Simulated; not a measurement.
**Mo_Al in AlN (F-43m), charge −1**

How does the lattice of AlN (F-43m) respond to Mo_Al at charge −1, and which states lie at the filling edge? The model is a cell of 54 host atoms with 1 Al taken out and 1 Mo put in.

Method: plane-wave PAW DFT, r2SCAN; relaxation and single points of a defect supercell at fixed charge in a uniform background.

### Step 1. The structure

The cell holds 54 atoms: 26 Al, 27 N and 1 Mo. Cell: a = 9.269 Å, b = 9.269 Å, c = 9.269 Å, α = 60.0°, β = 60.0°, γ = 60.0°. It derives from AlN (space group F-43m). Nearest the centre at fractional (0.333, 0.667, 0.667): Mo35 at 0.00 Å, N34 at 1.89 Å, N30 at 1.89 Å, N18 at 1.89 Å, N36 at 1.89 Å, Al23 at 3.09 Å, Al31 at 3.09 Å, Al5 at 3.09 Å. The cell carries charge −1.

As a file:

```xyz
54
Lattice="0.0000 6.5542 6.5542 6.5542 0.0000 6.5542 6.5542 6.5542 0.0000" Properties=species:S:1:pos:R:3 pbc="T T T"
Al    0.0000    0.0000    0.0000
N     1.0924    1.0924    1.0924
Al    2.1847    2.1847    0.0000
N     3.2771    3.2771    1.0924
Al    4.3695    4.3695    0.0000
N     5.4618    5.4618    1.0924
Al    2.1847    0.0000    2.1847
N     3.2771    1.0924    3.2771
Al    4.3695    2.1847    2.1847
N     5.4618    3.2771    3.2771
Al    6.5542    4.3695    2.1847
N     7.6466    5.4618    3.2771
Al    4.3695    0.0000    4.3695
N     5.4618    1.0924    5.4618
Al    6.5542    2.1847    4.3695
N     7.6466    3.2771    5.4618
Al    8.7389    4.3695    4.3695
N     9.8313    5.4618    5.4618
Al    0.0000    2.1847    2.1847
N     1.0924    3.2771    3.2771
Al    2.1847    4.3695    2.1847
N     3.2771    5.4618    3.2771
Al    4.3695    6.5542    2.1847
N     5.4618    7.6466    3.2771
Al    2.1847    2.1847    4.3695
N     3.2771    3.2771    5.4618
Al    4.3695    4.3695    4.3695
N     5.4618    5.4618    5.4618
Al    6.5542    6.5542    4.3695
N     7.6466    7.6466    5.4618
Al    4.3695    2.1847    6.5542
N     5.4618    3.2771    7.6466
Al    6.5542    4.3695    6.5542
N     7.6466    5.4618    7.6466
Mo    8.7389    6.5542    6.5542
N     9.8313    7.6466    7.6466
Al    0.0000    4.3695    4.3695
N     1.0924    5.4618    5.4618
Al    2.1847    6.5542    4.3695
N     3.2771    7.6466    5.4618
Al    4.3695    8.7389    4.3695
N     5.4618    9.8313    5.4618
Al    2.1847    4.3695    6.5542
N     3.2771    5.4618    7.6466
Al    4.3695    6.5542    6.5542
N     5.4618    7.6466    7.6466
Al    6.5542    8.7389    6.5542
N     7.6466    9.8313    7.6466
Al    4.3695    4.3695    8.7389
N     5.4618    5.4618    9.8313
Al    6.5542    6.5542    8.7389
N     7.6466    7.6466    9.8313
Al    8.7389    8.7389    8.7389
N     9.8313    9.8313    9.8313
```

Screening for the image-charge correction: ε∞ = 4.64, ε0 = 8.51, computed on the host (DFPT, PBEsol, on the r2SCAN cell), and a cell off the functional's own equilibrium shifts the ionic part.

The cell's shortest repeat is 9.3 Å.

The total moment is held at 4 μB.

### Step 2. Relaxing the atoms, r2SCAN

Random displacements of about 0.05 Å break the site symmetry at the start, so that the relaxation can reach a distorted minimum if there is one. Forces are taken at one point at (¼, ¼, ¼). The cell holds 1 electron more than the neutral one, with a uniform background that keeps it neutral on the whole. The moment is locked at 4 μB to get this spin state; other moments, where tried, are runs of their own.

Input file qm1_M4.relax/input.yaml:

```yaml
crystal:
  lattice:
    - [0.0, 6.55418986, 6.55418986]
    - [6.55418986, 0.0, 6.55418986]
    - [6.55418986, 6.55418986, 0.0]
  atoms:
    - { symbol: Al, position: [0.0, 0.0, 0.0] }
    - { symbol: "N", position: [0.08333333, 0.08333333, 0.08333333] }
    - { symbol: Al, position: [0.0, 0.0, 0.33333333] }
    - { symbol: "N", position: [0.08333333, 0.08333333, 0.41666667] }
    - { symbol: Al, position: [0.0, 0.0, 0.66666667] }
    - { symbol: "N", position: [0.08333333, 0.08333333, 0.75] }
    - { symbol: Al, position: [0.0, 0.33333333, 0.0] }
    - { symbol: "N", position: [0.08333333, 0.41666667, 0.08333333] }
    - { symbol: Al, position: [0.0, 0.33333333, 0.33333333] }
    - { symbol: "N", position: [0.08333333, 0.41666667, 0.41666667] }
    - { symbol: Al, position: [0.0, 0.33333333, 0.66666667] }
    - { symbol: "N", position: [0.08333333, 0.41666667, 0.75] }
    - { symbol: Al, position: [0.0, 0.66666667, 0.0] }
    - { symbol: "N", position: [0.08333333, 0.75, 0.08333333] }
    - { symbol: Al, position: [0.0, 0.66666667, 0.33333333] }
    - { symbol: "N", position: [0.08333333, 0.75, 0.41666667] }
    - { symbol: Al, position: [0.0, 0.66666667, 0.66666667] }
    - { symbol: "N", position: [0.08333333, 0.75, 0.75] }
    - { symbol: Al, position: [0.33333333, 0.0, 0.0] }
    - { symbol: "N", position: [0.41666667, 0.08333333, 0.08333333] }
    - { symbol: Al, position: [0.33333333, 0.0, 0.33333333] }
    - { symbol: "N", position: [0.41666667, 0.08333333, 0.41666667] }
    - { symbol: Al, position: [0.33333333, 0.0, 0.66666667] }
    - { symbol: "N", position: [0.41666667, 0.08333333, 0.75] }
    - { symbol: Al, position: [0.33333333, 0.33333333, 0.0] }
    - { symbol: "N", position: [0.41666667, 0.41666667, 0.08333333] }
    - { symbol: Al, position: [0.33333333, 0.33333333, 0.33333333] }
    - { symbol: "N", position: [0.41666667, 0.41666667, 0.41666667] }
    - { symbol: Al, position: [0.33333333, 0.33333333, 0.66666667] }
    - { symbol: "N", position: [0.41666667, 0.41666667, 0.75] }
    - { symbol: Al, position: [0.33333333, 0.66666667, 0.0] }
    - { symbol: "N", position: [0.41666667, 0.75, 0.08333333] }
    - { symbol: Al, position: [0.33333333, 0.66666667, 0.33333333] }
    - { symbol: "N", position: [0.41666667, 0.75, 0.41666667] }
    - { symbol: Mo, position: [0.33333333, 0.66666667, 0.66666667], spin: 4.0 }
    - { symbol: "N", position: [0.41666667, 0.75, 0.75] }
    - { symbol: Al, position: [0.66666667, 0.0, 0.0] }
    - { symbol: "N", position: [0.75, 0.08333333, 0.08333333] }
    - { symbol: Al, position: [0.66666667, 0.0, 0.33333333] }
    - { symbol: "N", position: [0.75, 0.08333333, 0.41666667] }
    - { symbol: Al, position: [0.66666667, 0.0, 0.66666667] }
    - { symbol: "N", position: [0.75, 0.08333333, 0.75] }
    - { symbol: Al, position: [0.66666667, 0.33333333, 0.0] }
    - { symbol: "N", position: [0.75, 0.41666667, 0.08333333] }
    - { symbol: Al, position: [0.66666667, 0.33333333, 0.33333333] }
    - { symbol: "N", position: [0.75, 0.41666667, 0.41666667] }
    - { symbol: Al, position: [0.66666667, 0.33333333, 0.66666667] }
    - { symbol: "N", position: [0.75, 0.41666667, 0.75] }
    - { symbol: Al, position: [0.66666667, 0.66666667, 0.0] }
    - { symbol: "N", position: [0.75, 0.75, 0.08333333] }
    - { symbol: Al, position: [0.66666667, 0.66666667, 0.33333333] }
    - { symbol: "N", position: [0.75, 0.75, 0.41666667] }
    - { symbol: Al, position: [0.66666667, 0.66666667, 0.66666667] }
    - { symbol: "N", position: [0.75, 0.75, 0.75] }
  host:
    repeats: [3, 3, 3]
    atoms:
      - { symbol: Al, position: [0.0, 0.0, 0.0] }
      - { symbol: "N", position: [0.25, 0.25, 0.25] }
total_charge: -1
basis:
  ecutwfc: 500
  xc_grid: 2
hamiltonian:
  xc: r2scan
  pseudopotentials: { kind: paw, paw: { folder: soft_1 } }
kpoints:
  mp_grid: { grid: [1, 1, 1], shift: [0.25, 0.25, 0.25] }
magnetization:
  spin_polarized: true
  initial_magnetization: 4
  spin_locking: { lock_magnetization: hard }
scf:
  occupations: { method: fixed }
  max_iter: 60
output:
  forces: true
  charged_corrections:
    epsilon: 4.64
    static_epsilon: 8.51
    defect_position: [0.333333, 0.666667, 0.666667]
relax:
  f_tol: 0.02
  max_steps: 80
  random_displacement: { amplitude: 0.05, seed: 8513 }
checkpoint:
  write: "../qm1_M4.relax.run"
  compress: false
  write_wavefunctions: true
  write_every: 100000
```

The run is started by

```bash
$ dft run input.yaml --threads 4 --pin off --max-ram 7536MiB --backend cpu --events-out ev --progress --plain --runs-dir out
```

Numbers of over 12 decimals in the logs are rounded to 6 here.

The log of the run:

```text
[... repeated set-up lines and file paths are left out, and long positions are rounded to six places ...]
Warning: This run holds its total moment fixed (magnetization.spin_locking.lock_magnetization: hard) and mixes its density by anderson or broyden (scf.mixing.algorithm, typed or taken by auto). [...]
Engine: dft, aarch64-unknown-linux-gnu
Pseudopotentials: kind: paw
Pseudopotential: Al, paw, valence charge 3, recommended cutoff 500 eV (meta_gga), soft_1/Al.paw
Pseudopotential: N, paw, valence charge 5, recommended cutoff 500 eV (meta_gga), soft_1/N.paw
Pseudopotential: Mo, paw, valence charge 14, recommended cutoff 500 eV (meta_gga), soft_1/Mo.paw
Functional definition: r2SCAN
  parameter k0 = 0.174
  parameter k1 = 0.065
  parameter a1 = 4.9479
  exchange = r2scan_x(k0 = k0, k1 = k1, a1 = a1)
  correlation = r2scan_c
Crystal: 54 atoms, lattice volume = 563.102 Å³
Basis set: ecut = 500 eV, 14331 PW (Γ), exchange–correlation on 144×144×144 points (8 copies of the dense FFT grid, shifted against one another)
Bands: 170, of which v1, the nominal top of the filled ones, is band 114 counted from 1 (113 counted from 0)
Symmetry: 1 space group operations
k-points: 1
Non-local potential: Al, projectors of the file, l = 0: 2, l = 1: 2, l = 2: 1
Non-local potential: N, projectors of the file, l = 0: 2, l = 1: 2, l = 2: 1
Non-local potential: Mo, projectors of the file, l = 0: 3, l = 1: 2, l = 2: 2, l = 3: 1
PAW form: soft (Blöchl's): semilocal exchange-correlation on the pseudo side does not see the compensation charge
PAW frozen core: Al, regenerated for the run's functional (the file was generated under x = pbe(κ = 0.804, μ = 0.219515), c = pbe(β = 0.066725))
PAW frozen core: N, regenerated for the run's functional (the file was generated under x = pbe(κ = 0.804, μ = 0.219515), c = pbe(β = 0.066725))
PAW frozen core: Mo, regenerated for the run's functional (the file was generated under x = pbe(κ = 0.804, μ = 0.219515), c = pbe(β = 0.066725))
PAW one-centre angular grid: Al, 302 points (default); XC on 160 Gauss nodes
PAW one-centre angular grid: N, 302 points (default); XC on 160 Gauss nodes
PAW one-centre angular grid: Mo, 590 points (default); XC on 160 Gauss nodes
Initial density: superposition of atomic densities (chi_scale 0.1, normalization cell, long waves kept (reshape's long-wave potential 0.03 eV rms))
Starting moments: Σ|m| = 4 μB on 1 of 54 sites
Initial wavefunctions: pseudopotential atomic-orbital guess
Functional: x = r2scan, c = r2scan; τ floored in thin density (d = 2e-4 eV/Å³)
SCF iter   1: F=—  HF=-29499.113191 eV  |F-HF|=—  |Δ(HF+E_count)|=         —  Δρ=7.50e-2 (↑7.50e-2 ↓6.80e-2)  dr2=1.28e2  dr2_τ=3.95e0  dr2_m=3.24e0  M=4.000 μB ∫|m|=4.137 μB  β_m=1.20  ethr=3.10e-3  ⟨swp⟩=4.5  Hψ=1095  notcnv=0  defer=103
preconditioner: auto → Resta (q_TF=auto, 2.347 Å⁻¹)  ε∞=3.4  [insulator: Δε(μ)=0.155 eV  Ē_g=14.981 eV  n_scr=112 (ndim 8)  ℏωp=23.2 eV  f_vac=0.000  ε∞_Penn≈3.4]
spin=Collinear: Resta preconditioning applied to the charge; magnetization (m = ρ↑ − ρ↓) channel mixes plain (no charge-response kernel on spin).
SCF iter   2: F=—  HF=-29476.347710 eV  |F-HF|=—  |Δ(HF+E_count)|=    2.28e1  Δρ=3.50e-2 (↑3.50e-2 ↓3.50e-2)  dr2=3.23e1  dr2_τ=3.47e-1  dr2_m=2.58e-1  M=4.000 μB ∫|m|=4.146 μB  β_m=1.20  ethr=3.10e-3  ⟨swp⟩=3.0  Hψ=606  notcnv=0  defer=104  κ⁻¹=1.0e0(r=1)
SCF iter   3: F=—  HF=-29472.913971 eV  |F-HF|=—  |Δ(HF+E_count)|=    3.43e0  Δρ=1.95e-2 (↑1.88e-2 ↓1.95e-2)  dr2=6.26e0  dr2_τ=4.96e-2  dr2_m=9.45e-2  M=4.000 μB ∫|m|=4.163 μB  β_m=1.20  ethr=3.10e-3  ⟨swp⟩=2.5  Hψ=533  notcnv=0  defer=105  κ⁻¹=1.1e-1(r=2)
SCF iter   4: F=—  HF=-29473.401502 eV  |F-HF|=—  |Δ(HF+E_count)|=   4.88e-1  Δρ=1.24e-2 (↑1.23e-2 ↓1.24e-2)  dr2=1.80e0  dr2_τ=2.99e-2  dr2_m=3.39e-3  M=4.000 μB ∫|m|=4.132 μB  β_m=1.20  ethr=2.75e-3  ⟨swp⟩=3.0  Hψ=551  notcnv=0  defer=107  κ⁻¹=1.8e-2(r=3)
SCF iter   5: F=—  HF=-29473.607752 eV  |F-HF|=—  |Δ(HF+E_count)|=   2.06e-1  Δρ=6.39e-3 (↑6.39e-3 ↓6.38e-3)  dr2=4.63e-1  dr2_τ=8.35e-3  dr2_m=6.91e-4  M=4.000 μB ∫|m|=4.133 μB  β_m=1.20  ethr=7.88e-4  ⟨swp⟩=2.0  Hψ=249  notcnv=0  defer=107  κ⁻¹=3.2e-3(r=4)
SCF iter   6: F=—  HF=-29473.663991 eV  |F-HF|=—  |Δ(HF+E_count)|=   5.62e-2  Δρ=1.59e-3 (↑1.59e-3 ↓1.08e-3)  dr2=3.03e-2  dr2_τ=5.23e-4  dr2_m=2.13e-3  M=4.000 μB ∫|m|=4.125 μB  β_m=1.20  ethr=2.03e-4  ⟨swp⟩=4.0  Hψ=458  notcnv=0  defer=108  κ⁻¹=4.1e-4(r=5)
SCF iter   7: F=—  HF=-29473.673220 eV  |F-HF|=—  |Δ(HF+E_count)|=   9.23e-3  Δρ=1.42e-3 (↑1.42e-3 ↓8.57e-4)  dr2=3.03e-2  dr2_τ=2.24e-4  dr2_m=7.28e-4  M=4.000 μB ∫|m|=4.117 μB  β_m=1.20  ethr=1.33e-5  ⟨swp⟩=3.0  Hψ=445  notcnv=0  defer=108  κ⁻¹=4.2e-5(r=6)
SCF iter   8: F=—  HF=-29473.673724 eV  |F-HF|=—  |Δ(HF+E_count)|=   5.04e-4  Δρ=1.46e-3 (↑1.46e-3 ↓8.49e-4)  dr2=3.18e-2  dr2_τ=2.22e-4  dr2_m=7.95e-4  M=4.000 μB ∫|m|=4.117 μB  β_m=1.20  ethr=1.33e-5  ⟨swp⟩=1.0  Hψ=242  notcnv=0  defer=108  κ⁻¹=5.6e-7(r=7)
SCF iter   9: F=—  HF=-29473.671062 eV  |F-HF|=—  |Δ(HF+E_count)|=   2.66e-3  Δρ=9.92e-4 (↑9.92e-4 ↓7.79e-4)  dr2=1.43e-2  dr2_τ=1.44e-4  dr2_m=3.58e-4  M=4.000 μB ∫|m|=4.118 μB  β_m=1.20  ethr=1.33e-5  ⟨swp⟩=3.0  Hψ=477  notcnv=0  defer=108  κ⁻¹=2.0e-7(r=8)
[...]
relax step   7: F+E_penalty+E_count = -29476.66082096 eV  Δ(F+E_penalty+E_count) = -2.253e-3 eV  max|allowed force component| = 4.003e-2 eV/Å  Δτ_max = 0.0164 Å  (7 SCF iters, dr2 threshold 8.26e-7 eV, accepted)
[...]
relax step   8: F+E_penalty+E_count = -29476.66117991 eV  Δ(F+E_penalty+E_count) = -3.590e-4 eV  max|allowed force component| = 1.106e-2 eV/Å  Δτ_max = 0.0035 Å  (7 SCF iters, accepted)
NSCF: frozen V_eff on 1 k-points
the band table was solved once a step of the walk had ended and its energy, with any forces and stress, was formed, with the checks that follow a solve (1911 applications of the Hamiltonian). They found nothing against the state; [...]
iter 1 solved again at ethr=1.56e-11 eV; its pass at ethr=3.10e-3 eV (dr2=3.55e-8 eV) is discarded
SCF iter   1: F=—  HF=-29476.661180 eV  |F-HF|=—  |Δ(HF+E_count)|=         —  Δρ=1.53e-6 (↑1.52e-6 ↓1.53e-6)  dr2=3.55e-8  dr2_τ=5.38e-10  dr2_m=1.14e-9  M=4.000 μB ∫|m|=4.160 μB  β_m=1.20  ethr=1.56e-11  ⟨swp⟩=1.0  Hψ=948  notcnv=0
SCF iter   2: F=-29476.661180 eV  HF=-29476.661180 eV  |F-HF|=9.67e-9  |Δ(HF+E_count)|=   1.24e-8  Δρ=1.12e-6 (↑1.12e-6 ↓1.06e-6)  dr2=1.96e-8  dr2_τ=2.27e-10  dr2_m=2.16e-10  M=4.000 μB ∫|m|=4.160 μB  ethr=1.56e-11  ⟨swp⟩=3.0  Hψ=761  notcnv=0
SCF 9 converged in 2 iterations: F = -29476.661180 eV  dr2 = 1.96e-8
NSCF: frozen V_eff on 1 k-points
the band table was solved once a step of the walk had ended and its energy, with any forces and stress, was formed, with the checks that follow a solve (1332 applications of the Hamiltonian). They found nothing against the state; [...]
SCF converged after 2 iterations
Stability not checked: this state was not tested for a lower state beside it, because the mixer in use, unlike msr1, does not test its closes by its own steps (another_mixer; see scf.mixing.algorithm and scf.lower_state_search)
Magnetization: 4.0000 μB (116.0000 up, 112.0000 down)
Absolute magnetization: 4.1646 μB (∫|ρ↑−ρ↓|, with the PAW one-centre terms)
Spin contamination: 0.0196 ħ² per cell (⟨S²⟩ above its minimum at these occupations)
Per-site moments (μB) at R_I (Å): [(0.000774874, 0.773829), (0.00133185, 0.777958), (0.000715641, 0.774640), [... 51 left out ...]
Free energy (F): -29476.661180 eV
Harris-Foulkes:  -29476.661180 eV  (|F-HF|=9.67e-9)
Internal energy: -29476.661180 eV  (E = F + TS)
E sigma→0 (E₀):  -29476.661180 eV
Fermi energy:    10.360615 (↑ 10.360615, ↓ 7.024239) eV
--- Per-component energies (eV) ---
  E_band       = 164.535393
  E_kinetic    = 4689.893546
  E_local      = -7311.976769  (includes V_loc(G=0)·N_el)
  E_nonlocal   = 1322.508572
  E_hartree    = 2758.929843
  E_xc         = -2746.322129
  E_vxc        = -3411.480484  (∫ρ·V_xc dr)
  E_paw        = -19092.567339  (= ΣΔE_a)
  E_vpaw       = -827.814626  (= ΣTr[D̂ρ^β])
  E_aug_tail   = -0.000165  (compensation charges beyond the density's cutoff)
  E_vtau       = 185.544816  (kinetic-family band-sum trace: ∫τ·v_τ [+ j·A + Jᵃ·Aᵃ] dr)
  E_ewald      = -9094.544478
  E_core_change = -2.582261  (= ΣΔE_core)
  E_smearing   = -0.000000  (= −TS)
  E_closure    = -0.000000  (closes the sum)
  E_deformation_potential = -17.554329  (in the stress; not in F)
  Σ components = -29476.661180   (vs F -29476.661180, Δ=0.00e0)
--- Forces (eV/Å), atoms counted from 1 ---
  atom   1  Al     0.00146142     0.00135504    -0.00132603
  atom   2  N      0.00029493    -0.00001264    -0.00092418
  [... 2 atoms left out ...]
  atom   5  Al     0.00413672    -0.00200451    -0.00149258
  [... 7 atoms left out ...]
  atom  13  Al     0.00522249     0.00651864    -0.00612928
  [... 4 atoms left out ...]
  atom  18  N      0.00222314    -0.00129137     0.00870705
  [... 4 atoms left out ...]
  atom  23  Al     0.00406259     0.00738178     0.00610456
  [... 6 atoms left out ...]
  atom  30  N      0.00316647     0.00071764    -0.00128594
  atom  31  Al     0.00491681     0.00313760     0.00218192
  [... 2 atoms left out ...]
  atom  34  N      0.00344742    -0.00171063     0.00018504
  atom  35  Mo    -0.01101447     0.00244602    -0.00895839
  atom  36  N      0.00218303    -0.00542269    -0.00644674
  [... 16 atoms left out ...]
  atom  53  Al    -0.00434580     0.00216054     0.00382055
  [... 1 atom left out ...]
  max |Σ_I F_I| component: 7.65e-3 eV/Å
--- Charged-cell corrections in eV (Makov–Payne, q = -1.000 e, ε = 8.510) ---
  F (periodic)     = -29476.661180  (uncorrected; the corrections below are reported, never added to it)
  E_corr1          = +0.295917  (monopole, q²α_M/2εL)
  F Makov-Payne    = -29476.365263  (F + E_corr1; no measured alignment; for a localised charge, not one spread in a band: unchecked)
  no potential alignment in this run, which stands beside a crystal: run the host's input off dft write-host-input, and read the two finished runs by dft place-levels (neither reads a slab, a wire or a sheet, whose cell leaves a vacuum)
--- Band table (eV) ---
  k-point 0 ↑: bands = ["-53.6625", "-27.3193", "-27.2457", "-27.2033", [... 162 left out ...] "18.4648", "18.5341", "18.8576", "19.1911"]
  k-point 0 ↓: bands = ["-51.7259", "-25.3277", "-25.1698", "-24.7315", [... 162 left out ...] "18.5911", "18.6003", "18.9515", "19.2707"]
--- Relaxed structure (8 steps of the walk, 7 accepted, 0 SCFs on fresh bases) ---
  F+E_penalty+E_count = -29476.66117991 eV   max|allowed force component| = 1.106e-2 eV/Å
  atoms:
    - { symbol: Al, position: [0.000493, -0.000987, -0.000603] }
    - { symbol: N, position: [0.083685, 0.082502, 0.083104] }
    [... 2 atoms left out ...]
    - { symbol: Al, position: [-0.003702, 0.003394, 0.665799] }
    [... 7 atoms left out ...]
    - { symbol: Al, position: [0.004189, 0.663536, 0.000112] }
    [... 4 atoms left out ...]
    - { symbol: N, position: [0.054390, 0.760565, 0.758151] }
    [... 4 atoms left out ...]
    - { symbol: Al, position: [0.335330, 0.002435, 0.664649] }
    [... 6 atoms left out ...]
    - { symbol: N, position: [0.428087, 0.387000, 0.758082] }
    - { symbol: Al, position: [0.333100, 0.665565, -0.003961] }
    [... 2 atoms left out ...]
    - { symbol: N, position: [0.426275, 0.758722, 0.395894] }
    - { symbol: Mo, position: [0.322614, 0.655263, 0.679582] }
    - { symbol: N, position: [0.427202, 0.759607, 0.750594] }
    [... 16 atoms left out ...]
    - { symbol: Al, position: [0.669984, 0.667794, 0.664695] }
    [... 1 atom left out ...]
```

Run time: 3.5 min. Hardware: 4 threads of Arm Neoverse V1, shared host; peak memory 1.9 GiB.

Step by step:

```csv
step,energy less that of the first step (eV),largest force component (eV/Å)
1,0.0000,3.8645
2,-2.1123,1.6807
3,-2.8225,0.4363
4,-2.8871,0.7482
5,-2.7494,1.4971
6,-2.9592,0.1149
7,-2.9614,0.0400
8,-2.9618,0.0111
```

Relaxation step 5 was tried and not accepted.

The atoms that moved most (Å, from the sites as typed, ahead of the random displacement, the mean shift of all atoms taken out):

```csv
atom,dx,dy,dz,length
N18,0.130,-0.135,-0.119,0.222
N30,-0.135,0.129,-0.118,0.221
N36,0.074,0.074,0.134,0.170
N34,-0.072,-0.072,0.122,0.159
Mo35,0.017,0.016,-0.143,0.145
N8,0.005,0.005,-0.039,0.039
Al31,-0.026,-0.026,-0.007,0.038
Al5,0.023,-0.029,0.000,0.037
```

The largest force component ends at 0.0111 eV/Å, within the tolerance of 0.02 eV/Å. The energy fell by 2.96 eV, counted from the randomly displaced start.

Neighbours of Mo35 at the end:

```csv
atom,distance (Å)
N18,2.034
N30,2.035
N36,2.126
N34,2.152
Al13,2.963
Al25,2.963
Al17,2.995
Al29,2.996
Al31,3.033
```

(Continued in part 2 of 2.)

[Logs are printed without paths, hosts, clocks, repeated set-up lines and the standing remarks that a program may print on its own settings, such as how far it seeks lower states.]

[Hosts, paths, dates, database ids (printed as entryN), source tags and the programs' standing remarks are cut or masked in the printed files.]

[A defect's name tells the site on which it was built; relaxed atoms can leave that site.]

[For some hosts the program warned that the k-mesh of the response run may be too coarse for force constants and the static dielectric constant; such warnings are not shown here.]
